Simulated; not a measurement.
**CaCu2S2: which magnetic order is lowest**

Aim: find out whether CaCu2S2 carries moments, and which collinear order costs least.

Main program and level: unnamed code; PBEsol with U = 6 eV on Cu d; plane-wave spin-polarised DFT, collinear, default PAW files, self-consistent single point.

### 1. Set-up

The structure is trigonal, space group P-3m1 (No. 164). The conventional cell has a = 3.940 Å, b = 3.940 Å, c = 6.523 Å, α = 90.00°, β = 90.00°, γ = 120.00°. Nearest to Ca lie 6 S at 2.81 Å. Cu has 4 S at 2.41 Å nearest. Nearest to S lie 4 Cu at 2.41 Å and 3 Ca at 2.81 Å. Farther neighbours and most contacts between anions are not listed.

### 2. Run 1 (ferro ++)

The density is converged from the given moments; the state reached depends on that start.

All moments start parallel, the simplest order.

File input.yaml:

```yaml
crystal:
  lattice:
    - [3.94, 0.0, 0.0]
    - [-1.97, 3.4121400909, 0.0]
    - [0.0, 0.0, 6.523]
  atoms:
    - { symbol: Ca, position: [0.0, 0.0, 0.0] }
    - { symbol: Cu, position: [0.3333333333, 0.6666666667, 0.37649], spin: 1.0 }
    - { symbol: Cu, position: [0.6666666667, 0.3333333333, 0.62351], spin: 1.0 }
    - { symbol: S, position: [0.3333333333, 0.6666666667, 0.7463] }
    - { symbol: S, position: [0.6666666667, 0.3333333333, 0.2537] }
magnetization:
  spin_polarized: true
kpoints:
  mp_grid: { grid: [8, 8, 4] }
hamiltonian:
  xc: pbesol
  hubbard:
    sites: [{ species: Cu, l: d, u_eff: 6.0 }]
    projectors: ortho-atomic
scf:
  occupations: { method: fermi_dirac, width: 0.1 }
checkpoint:
  write: ground.run
  compress: false
  write_wavefunctions: false
  write_every: 100000
```

Started as:

```sh
> dft run input.yaml --threads 4 --pin off --max-ram 8192MiB --backend cpu --events-out ev --progress --plain --runs-dir out
```

Numbers of over 12 decimals in the logs are rounded to 6 here.

The log of the run:

```text
Engine: dft, aarch64-unknown-linux-gnu
Pseudopotentials: kind: paw
Pseudopotential: Ca, paw, valence charge 10, recommended cutoff 420 eV (normal), Ca.paw
Pseudopotential: Cu, paw, valence charge 19, recommended cutoff 420 eV (normal), Cu.paw
Pseudopotential: S, paw, valence charge 6, recommended cutoff 420 eV (normal), S.paw
Functional definition: PBEsol
  exchange = pbesol_x
  correlation = pbesol_c
Crystal: 5 atoms, lattice volume = 87.694 Å³
Basis set: ecut = 420 eV, 1761 PW (Γ)
Bands: 38, of which v1, the nominal top of the filled ones, is band 30 counted from 1 (29 counted from 0)
Symmetry: 12 space group operations
Space group: P-3m1 (ITA 164), of the structure as read, at distance tolerance 4.4e-5 Å
Magnetic group: BNS 164.85 (UNI 1315), of the structure as read, at distance tolerance 4.4e-5 Å
k-points: 35 of 256
Non-local potential: Ca, projectors of the file, l = 0: 3, l = 1: 2, l = 2: 2
Non-local potential: Cu, projectors of the file, l = 0: 3, l = 1: 2, l = 2: 3, l = 3: 1
Non-local potential: S, projectors of the file, l = 0: 2, l = 1: 2, l = 2: 2
PAW form: soft (Blöchl's): semilocal exchange-correlation on the pseudo side does not see the compensation charge
PAW frozen core: Ca, regenerated for the run's functional, and the local potential with it (the file was generated under x = pbe(κ = 0.804, μ = 0.219515), c = pbe(β = 0.066725))
PAW frozen core: Cu, regenerated for the run's functional, and the local potential with it (the file was generated under x = pbe(κ = 0.804, μ = 0.219515), c = pbe(β = 0.066725))
PAW frozen core: S, regenerated for the run's functional, and the local potential with it (the file was generated under x = pbe(κ = 0.804, μ = 0.219515), c = pbe(β = 0.066725))
PAW one-centre angular grid: Ca, 110 points (default); XC on 64 Gauss nodes
PAW one-centre angular grid: Cu, 590 points (default); XC on 64 Gauss nodes
PAW one-centre angular grid: S, 110 points (default); XC on 64 Gauss nodes
Initial density: superposition of atomic densities (chi_scale 0.1, normalization cell, long waves kept (reshape's long-wave potential 0.11 eV rms))
Starting moments: Σ|m| = 2 μB on 2 of 5 sites
Initial wavefunctions: pseudopotential atomic-orbital guess
Functional: x = pbesol(κ = 0.804, μ = 0.123457), c = pbesol(β = 0.046)
SCF iter   1: F=—  HF=-16748.123387 eV  |F-HF|=—  |Δ(HF+E_count)|=         —  Δρ=1.16e-1 (↑1.16e-1 ↓3.28e-2)  dr2=2.73e1  dr2_m=2.45e0  M=0.089 μB ∫|m|=0.774 μB  β_m=0.30  ethr=3.10e-3  ⟨swp⟩=10.1  Hψ=13675  notcnv=0
preconditioner: auto → Kerker (q_TF=auto, 2.561 Å⁻¹)  [metal: Δε(μ)=0.089 eV  Ē_g=6.802 eV  σ=0.100 eV  W_gap=0.22  n_scr=22 (ndim 8)  ℏωp=23.8 eV  f_vac=0.003  D(μ)=0.78/eV (n_scr^D=2)]
spin=Collinear: Kerker preconditioning applied to the charge; magnetization (m = ρ↑ − ρ↓) channel mixes plain (no charge-response kernel on spin).
SCF iter   2: F=—  HF=-16746.169891 eV  |F-HF|=—  |Δ(HF+E_count)|=    1.95e0  Δρ=6.11e-2 (↑4.74e-2 ↓6.11e-2)  dr2=4.94e0  dr2_m=2.09e0  M=0.000 μB ∫|m|=0.307 μB  β_m=0.30  ethr=3.10e-3  ⟨swp⟩=3.0  Hψ=6494  notcnv=0
preconditioner: auto → Resta (q_TF=auto, 2.561 Å⁻¹)  ε∞=6.6  [insulator: Δε(μ)=1.278 eV  Ē_g=10.868 eV  σ=0.100 eV  W_gap=1.00  n_scr=22 (ndim 8)  ℏωp=25.7 eV  f_vac=0.003  D(μ)=0.00/eV (n_scr^D=0)  ε∞_Penn≈6.6]
spin=Collinear: Resta preconditioning applied to the charge; magnetization (m = ρ↑ − ρ↓) channel mixes plain (no charge-response kernel on spin).
SCF iter   3: F=—  HF=-16745.479610 eV  |F-HF|=—  |Δ(HF+E_count)|=   6.90e-1  Δρ=4.53e-2 (↑4.53e-2 ↓3.20e-2)  dr2=2.51e0  dr2_m=1.11e0  M=0.000 μB ∫|m|=0.246 μB  β_m=0.30  ethr=3.10e-3  ⟨swp⟩=2.4  Hψ=4707  notcnv=0  defer=29
SCF iter   4: F=—  HF=-16745.085281 eV  |F-HF|=—  |Δ(HF+E_count)|=   3.94e-1  Δρ=2.99e-2 (↑2.99e-2 ↓2.67e-2)  dr2=2.48e-1  dr2_m=6.30e-1  M=0.000 μB ∫|m|=0.164 μB  β_m=0.30  ethr=3.10e-3  ⟨swp⟩=3.3  Hψ=4678  notcnv=0  defer=30
SCF iter   5: F=—  HF=-16745.125036 eV  |F-HF|=—  |Δ(HF+E_count)|=   3.98e-2  Δρ=2.68e-2 (↑1.56e-2 ↓2.68e-2)  dr2=1.42e-1  dr2_m=3.51e-1  M=0.000 μB ∫|m|=0.111 μB  β_m=0.30  ethr=4.13e-4  ⟨swp⟩=3.2  Hψ=4643  notcnv=0  defer=80
SCF iter   6: F=—  HF=-16745.144391 eV  |F-HF|=—  |Δ(HF+E_count)|=   1.94e-2  Δρ=1.78e-2 (↑1.29e-2 ↓1.78e-2)  dr2=2.80e-2  dr2_m=1.88e-1  M=0.000 μB ∫|m|=0.086 μB  β_m=0.30  ethr=2.36e-4  ⟨swp⟩=2.8  Hψ=4330  notcnv=0  defer=84
SCF iter   7: F=—  HF=-16745.155646 eV  |F-HF|=—  |Δ(HF+E_count)|=   1.13e-2  Δρ=1.13e-2 (↑1.11e-2 ↓1.13e-2)  dr2=2.78e-3  dr2_m=1.01e-1  M=0.000 μB ∫|m|=0.066 μB  β_m=0.30  ethr=4.66e-5  ⟨swp⟩=2.0  Hψ=3321  notcnv=0  defer=84
Mixer restart at iter 7: flushing history
spin-set hold released at iteration 7 (site moments contracting): the magnetisation degrees of freedom join the quasi-Newton model from the next iteration; the mixer history was flushed
SCF iter   8: F=—  HF=-16745.163944 eV  |F-HF|=—  |Δ(HF+E_count)|=   8.30e-3  Δρ=8.42e-3 (↑8.11e-3 ↓8.42e-3)  dr2=1.87e-3  dr2_m=5.47e-2  M=0.000 μB ∫|m|=0.051 μB  β_m=0.65  ethr=4.63e-6  ⟨swp⟩=2.1  Hψ=3680  notcnv=0  defer=84
SCF iter   9: F=—  HF=-16745.174280 eV  |F-HF|=—  |Δ(HF+E_count)|=   1.03e-2  Δρ=1.15e-3 (↑1.15e-3 ↓9.22e-4)  dr2=2.15e-3  dr2_m=1.71e-5  M=-0.000 μB ∫|m|=0.006 μB  β_m=0.54  ethr=3.12e-6  ⟨swp⟩=2.0  Hψ=4358  notcnv=0  defer=84
SCF iter  10: F=—  HF=-16745.173799 eV  |F-HF|=—  |Δ(HF+E_count)|=   4.81e-4  Δρ=1.77e-4 (↑1.77e-4 ↓1.56e-4)  dr2=1.09e-4  dr2_m=8.81e-6  M=-0.000 μB ∫|m|=0.005 μB  β_m=0.71  ethr=3.12e-6  ⟨swp⟩=2.0  Hψ=3919  notcnv=0  defer=84
SCF iter  11: F=—  HF=-16745.173838 eV  |F-HF|=—  |Δ(HF+E_count)|=   3.94e-5  Δρ=1.56e-4 (↑1.56e-4 ↓1.10e-4)  dr2=5.75e-5  dr2_m=1.49e-6  M=-0.000 μB ∫|m|=0.002 μB  β_m=0.86  ethr=1.82e-7  ⟨swp⟩=2.0  Hψ=3612  notcnv=0  defer=84
SCF iter  12: F=—  HF=-16745.173851 eV  |F-HF|=—  |Δ(HF+E_count)|=   1.28e-5  Δρ=3.35e-5 (↑3.35e-5 ↓3.32e-5)  dr2=7.31e-6  dr2_m=7.80e-8  M=-0.000 μB ∫|m|=0.001 μB  β_m=0.93  ethr=9.59e-8  ⟨swp⟩=2.0  Hψ=3546  notcnv=0  defer=84
SCF iter  13: F=—  HF=-16745.173855 eV  |F-HF|=—  |Δ(HF+E_count)|=   4.18e-6  Δρ=9.12e-6 (↑9.12e-6 ↓9.07e-6)  dr2=5.47e-7  dr2_m=5.35e-10  M=-0.000 μB ∫|m|=0.000 μB  β_m=0.83  ethr=1.22e-8  ⟨swp⟩=2.0  Hψ=3603  notcnv=0  defer=84
iter 14 did not close the SCF: its close was put off for a magnetic moment that had not settled (scf_convergence_deferred on its scf_iter line)
SCF iter  14: F=-16745.173855 eV  HF=-16745.173855 eV  |F-HF|=1.02e-8  |Δ(HF+E_count)|=   1.65e-7  Δρ=6.01e-6 (↑3.89e-6 ↓6.01e-6)  dr2=5.31e-8  dr2_m=2.00e-9  M=0.000 μB ∫|m|=0.000 μB  β_m=0.91  ethr=1.67e-10  ⟨swp⟩=1.0  Hψ=6735  notcnv=0
iter 15 did not close the SCF: its close was put off for a magnetic moment that had not settled (scf_convergence_deferred on its scf_iter line)
SCF iter  15: F=-16745.173855 eV  HF=-16745.173855 eV  |F-HF|=2.33e-10  |Δ(HF+E_count)|=   2.42e-8  Δρ=1.19e-6 (↑4.73e-7 ↓1.19e-6)  dr2=1.66e-9  dr2_m=3.59e-10  M=0.000 μB ∫|m|=0.000 μB  β_m=0.93  ethr=8.84e-11  ⟨swp⟩=1.0  Hψ=6512  notcnv=0
SCF iter  16: F=-16745.173855 eV  HF=-16745.173855 eV  |F-HF|=3.27e-11  |Δ(HF+E_count)|=  8.77e-10  Δρ=2.22e-7 (↑2.22e-7 ↓1.79e-7)  dr2=1.01e-10  dr2_m=1.05e-11  M=-0.000 μB ∫|m|=0.000 μB  ethr=2.77e-12  ⟨swp⟩=1.0  Hψ=6705  notcnv=0
SCF 1 converged in 16 iterations: F = -16745.173855 eV  dr2 = 1.01e-10
  greatest PAW one-centre occupation: 1.000 electrons in one spin orbital (limit 2), on the Cu atom at site 2 (counted from 0), in its partial waves of l = 0
WARN: the starting moments were not kept: the SCF closed with an absolute magnetisation of 5.1e-6 μB, where they sum to 2 μB in size (2 sites). That is at most 0.1 of that sum. Measured as dr2_m measures the in/out step, that magnetisation stands 2.2e-12 eV from none, at or under the dr2_threshold of 1.0e-7 eV: it is no larger than a step whose dr2_m would equal this threshold. The system may hold no moment; this SCF [...]
SCF converged after 16 iterations
Magnetization: -0.0000 μB (30.0000 up, 30.0000 down)
Absolute magnetization: 0.0000 μB (∫|ρ↑−ρ↓|, with the PAW one-centre terms)
Spin contamination: 0.0000 ħ² per cell (⟨S²⟩ above its minimum at these occupations)
Per-site moments (μB) at R_I (Å): [(1.5258481858059782e-7, 1.160378), (-7.555434597083629e-8, 0.994807), (-7.55543461779759e-8, 0.994807), (-8.774630561908528e-7, 0.994807), (-8.77463056412838e-7, 0.994807)]
Free energy (F): -16745.173855 eV
Harris-Foulkes:  -16745.173855 eV  (|F-HF|=3.27e-11)
Internal energy: -16745.173848 eV  (E = F + TS)
E sigma→0 (E₀):  -16745.173852 eV
Entropy (-TS):   -0.000008 eV (-0.002 meV/atom)
Fermi energy:    10.108121 eV
--- Per-component energies (eV) ---
  E_band       = -1069.257419
  E_kinetic    = 1096.690961
  E_local      = -12460.777517  (includes V_loc(G=0)·N_el)
  E_nonlocal   = 935.002862
  E_hartree    = 5506.980491
  E_xc         = -504.550610
  E_vxc        = -573.883235  (∫ρ·V_xc dr)
  E_hubbard    = 0.583988  (on-site DFT+U / exact-exchange correction)
  E_vhub       = -58.241960  (the Hubbard potential's part of the band-sum identity)
  E_paw        = -5284.100041  (= ΣΔE_a)
  E_vpaw       = -1022.009570  (= ΣTr[D̂ρ^β])
  E_aug_tail   = 0.000558  (compensation charges beyond the density's cutoff)
  E_ewald      = -6035.659635
  E_core_change = 0.655097  (= ΣΔE_core)
  E_smearing   = -0.000008  (= −TS)
  E_closure    = 0.000000  (closes the sum)
  Σ components = -16745.173855   (vs F -16745.173855, Δ=0.00e0)
Occupation matrices written to <dir>
```

It took 6.2 s on 4 threads of Arm Neoverse V1, shared host; peak memory 0.53 GiB.

The site moment vanishes on all atoms.

The run ends non-magnetic by the rule used here (no moment over 0.15 μB; the largest is 0.000).

### 3. Order 2, typed as antiferro +−

Now an order with opposed moments, at the same cutoff and smearing.

input.yaml: that of step 2 with these lines changed.

```diff
@@ -8,3 +8,3 @@
     - { symbol: Cu, position: [0.3333333333, 0.6666666667, 0.37649], spin: 1.0 }
-    - { symbol: Cu, position: [0.6666666667, 0.3333333333, 0.62351], spin: 1.0 }
+    - { symbol: Cu, position: [0.6666666667, 0.3333333333, 0.62351], spin: -1.0 }
     - { symbol: S, position: [0.3333333333, 0.6666666667, 0.7463] }
```

The log of the run:

```text
[...]
Crystal: 5 atoms, lattice volume = 87.694 Å³
Basis set: ecut = 420 eV, 1761 PW (Γ)
Bands: 38, of which v1, the nominal top of the filled ones, is band 30 counted from 1 (29 counted from 0)
Symmetry: 6 space group operations
[...]
k-points: 35 of 256 (time reversal used)
[...]
Starting moments: Σ|m| = 2 μB on 2 of 5 sites
Starting magnetic order: antiferromagnet; an inversion exchanges its spin sublattices: spin-degenerate at every k-point
[...]
SCF iter   1: F=—  HF=-16748.149407 eV  |F-HF|=—  |Δ(HF+E_count)|=         —  Δρ=8.34e-2 (↑8.34e-2 ↓8.34e-2)  dr2=2.71e1  dr2_m=2.24e0  M=0.000 μB ∫|m|=0.614 μB  β_m=0.30  ethr=3.10e-3  ⟨swp⟩=10.0  Hψ=13709  notcnv=0
[...]
SCF iter  15: F=-16745.173855 eV  HF=-16745.173855 eV  |F-HF|=1.52e-8  |Δ(HF+E_count)|=   1.99e-9  Δρ=2.36e-6 (↑2.12e-6 ↓2.36e-6)  dr2=1.00e-8  dr2_m=2.70e-11  M=-0.000 μB ∫|m|=0.000 μB  ethr=1.41e-11  ⟨swp⟩=1.0  Hψ=7606  notcnv=0
SCF 1 converged in 15 iterations: F = -16745.173855 eV  dr2 = 1.00e-8
[...]
SCF converged after 15 iterations
Magnetization: -0.0000 μB (30.0000 up, 30.0000 down)
Absolute magnetization: 0.0000 μB (∫|ρ↑−ρ↓|, with the PAW one-centre terms)
[...]
Per-site moments (μB) at R_I (Å): [(-3.0815609278523324e-10, 1.160378), (-1.4756858950726835e-7, 0.994807), (1.5940432474221828e-7, 0.994807), (9.715655651853537e-7, 0.994807), (-9.690315242751406e-7, 0.994807)]
Free energy (F): -16745.173855 eV
[...]
Internal energy: -16745.173848 eV  (E = F + TS)
E sigma→0 (E₀):  -16745.173852 eV
Entropy (-TS):   -0.000008 eV (-0.002 meV/atom)
Fermi energy:    10.108124 eV
[...]
Occupation matrices written to <dir>
```

Elapsed: 8.9 s, on 4 threads; peak memory 0.5 GiB; 35 s of CPU time.

The site moment vanishes on all atoms.

The run ends non-magnetic by the rule used here (no moment over 0.15 μB; the largest is 0.000).

### 4. Order 3, typed as antiferro q=(0,0,1/2) +−−+

Wavevectors q are in fractions of the reciprocal vectors of the first cell as typed.

This order needs a doubled cell of 10 atoms.

input.yaml, the sections that differ from step 3:

```yaml
crystal:
  lattice:
    - [3.94, 0.0, 0.0]
    - [-1.97, 3.4121400909, 0.0]
    - [0.0, 0.0, 13.046]
  atoms:
    - { symbol: Ca, position: [0.0, 0.0, 0.0] }
    - { symbol: Ca, position: [0.0, 0.0, 0.5] }
    - { symbol: Cu, position: [0.3333333333, 0.6666666667, 0.188245], spin: 1.0 }
    - { symbol: Cu, position: [0.3333333333, 0.6666666667, 0.688245], spin: -1.0 }
    - { symbol: Cu, position: [0.6666666667, 0.3333333333, 0.311755], spin: -1.0 }
    - { symbol: Cu, position: [0.6666666667, 0.3333333333, 0.811755], spin: 1.0 }
    - { symbol: S, position: [0.3333333333, 0.6666666667, 0.37315] }
    - { symbol: S, position: [0.3333333333, 0.6666666667, 0.87315] }
    - { symbol: S, position: [0.6666666667, 0.3333333333, 0.12685] }
    - { symbol: S, position: [0.6666666667, 0.3333333333, 0.62685] }
kpoints:
  mp_grid: { grid: [8, 8, 2] }
# magnetization, hamiltonian, scf, checkpoint: as in step 3
```

The log of the run:

```text
[...]
Crystal: 10 atoms, lattice volume = 175.388 Å³
Basis set: ecut = 420 eV, 3463 PW (Γ)
Bands: 75, of which v1, the nominal top of the filled ones, is band 60 counted from 1 (59 counted from 0)
[... 1 set-up line left out ...]
[...]
k-points: 20 of 128
[...]
Starting moments: Σ|m| = 4 μB on 4 of 10 sites
[...]
Free energy (F): -33490.347711 eV
[...]
Internal energy: -33490.347695 eV  (E = F + TS)
E sigma→0 (E₀):  -33490.347703 eV
Entropy (-TS):   -0.000016 eV (-0.002 meV/atom)
Fermi energy:    10.108122 eV
[...]
Occupation matrices written to <dir>
[key lines of the parts left out:]
SCF converged after 16 iterations
Magnetization: 0.0000 μB (60.0000 up, 60.0000 down)
```

Run time: 7.4 s. Hardware: 4 threads; peak memory 0.86 GiB.

The site moment vanishes on all atoms.

The run ends non-magnetic by the rule used here (no moment over 0.15 μB; the largest is 0.000).

### 5. Order 4, typed as antiferro q=(0,0,1/2) +−+−

A self-consistent run from these starting moments shows which magnetic state they lead to.

The cell is doubled to 10 atoms to hold this order.

input.yaml: that of step 4 with these lines changed.

```diff
@@ -10,4 +10,4 @@
     - { symbol: Cu, position: [0.3333333333, 0.6666666667, 0.688245], spin: -1.0 }
-    - { symbol: Cu, position: [0.6666666667, 0.3333333333, 0.311755], spin: -1.0 }
-    - { symbol: Cu, position: [0.6666666667, 0.3333333333, 0.811755], spin: 1.0 }
+    - { symbol: Cu, position: [0.6666666667, 0.3333333333, 0.311755], spin: 1.0 }
+    - { symbol: Cu, position: [0.6666666667, 0.3333333333, 0.811755], spin: -1.0 }
     - { symbol: S, position: [0.3333333333, 0.6666666667, 0.37315] }
```

The log of the run:

```text
[...]
Crystal: 10 atoms, lattice volume = 175.388 Å³
Basis set: ecut = 420 eV, 3463 PW (Γ)
Bands: 75, of which v1, the nominal top of the filled ones, is band 60 counted from 1 (59 counted from 0)
[... 1 set-up line left out ...]
[...]
k-points: 20 of 128
[...]
Starting moments: Σ|m| = 4 μB on 4 of 10 sites
[...]
Free energy (F): -33490.347711 eV
[...]
Internal energy: -33490.347695 eV  (E = F + TS)
E sigma→0 (E₀):  -33490.347703 eV
Entropy (-TS):   -0.000016 eV (-0.002 meV/atom)
Fermi energy:    10.108125 eV
[...]
Occupation matrices written to <dir>
[key lines of the parts left out:]
SCF converged after 15 iterations
Magnetization: 0.0000 μB (60.0000 up, 60.0000 down)
```

Elapsed: 7.6 s, on 4 threads; peak memory 0.9 GiB; 29 s of CPU time.

The run ends non-magnetic by the rule used here (no moment over 0.15 μB; the largest is 0.000).

### 6. Summary of results

| Item | Value |
| --- | --- |
| lowest state found | non-magnetic |
| starts that kept a moment | 0 of 4 |

None of the 4 starts keeps a moment, so these runs find no magnetism at this level; orders in larger cells may still exist. The runs' energies spread over under 0.001 meV an atom.

Caveats: Only the starts of this study were tried, which is no proof of the ground state: further patterns and wavevectors are not in the ranking. The cell is a database entry; whether it is the phase that this substance takes at low temperature was not checked, so the results belong to this structure alone.

[Logs and program files are shortened in this print: banners, set-up blocks, solver, clock and traceback lines can be left out without a mark of their own.]

[Logs are printed without paths, hosts, clocks, repeated set-up lines and the standing remarks that a program may print on its own settings, such as how far it seeks lower states.]

[Hosts, paths, dates, database ids (printed as entryN), source tags and the programs' standing remarks are cut or masked in the printed files.]

[Where a cell is said to come from a database of computed structures, the database is the Materials Project.]
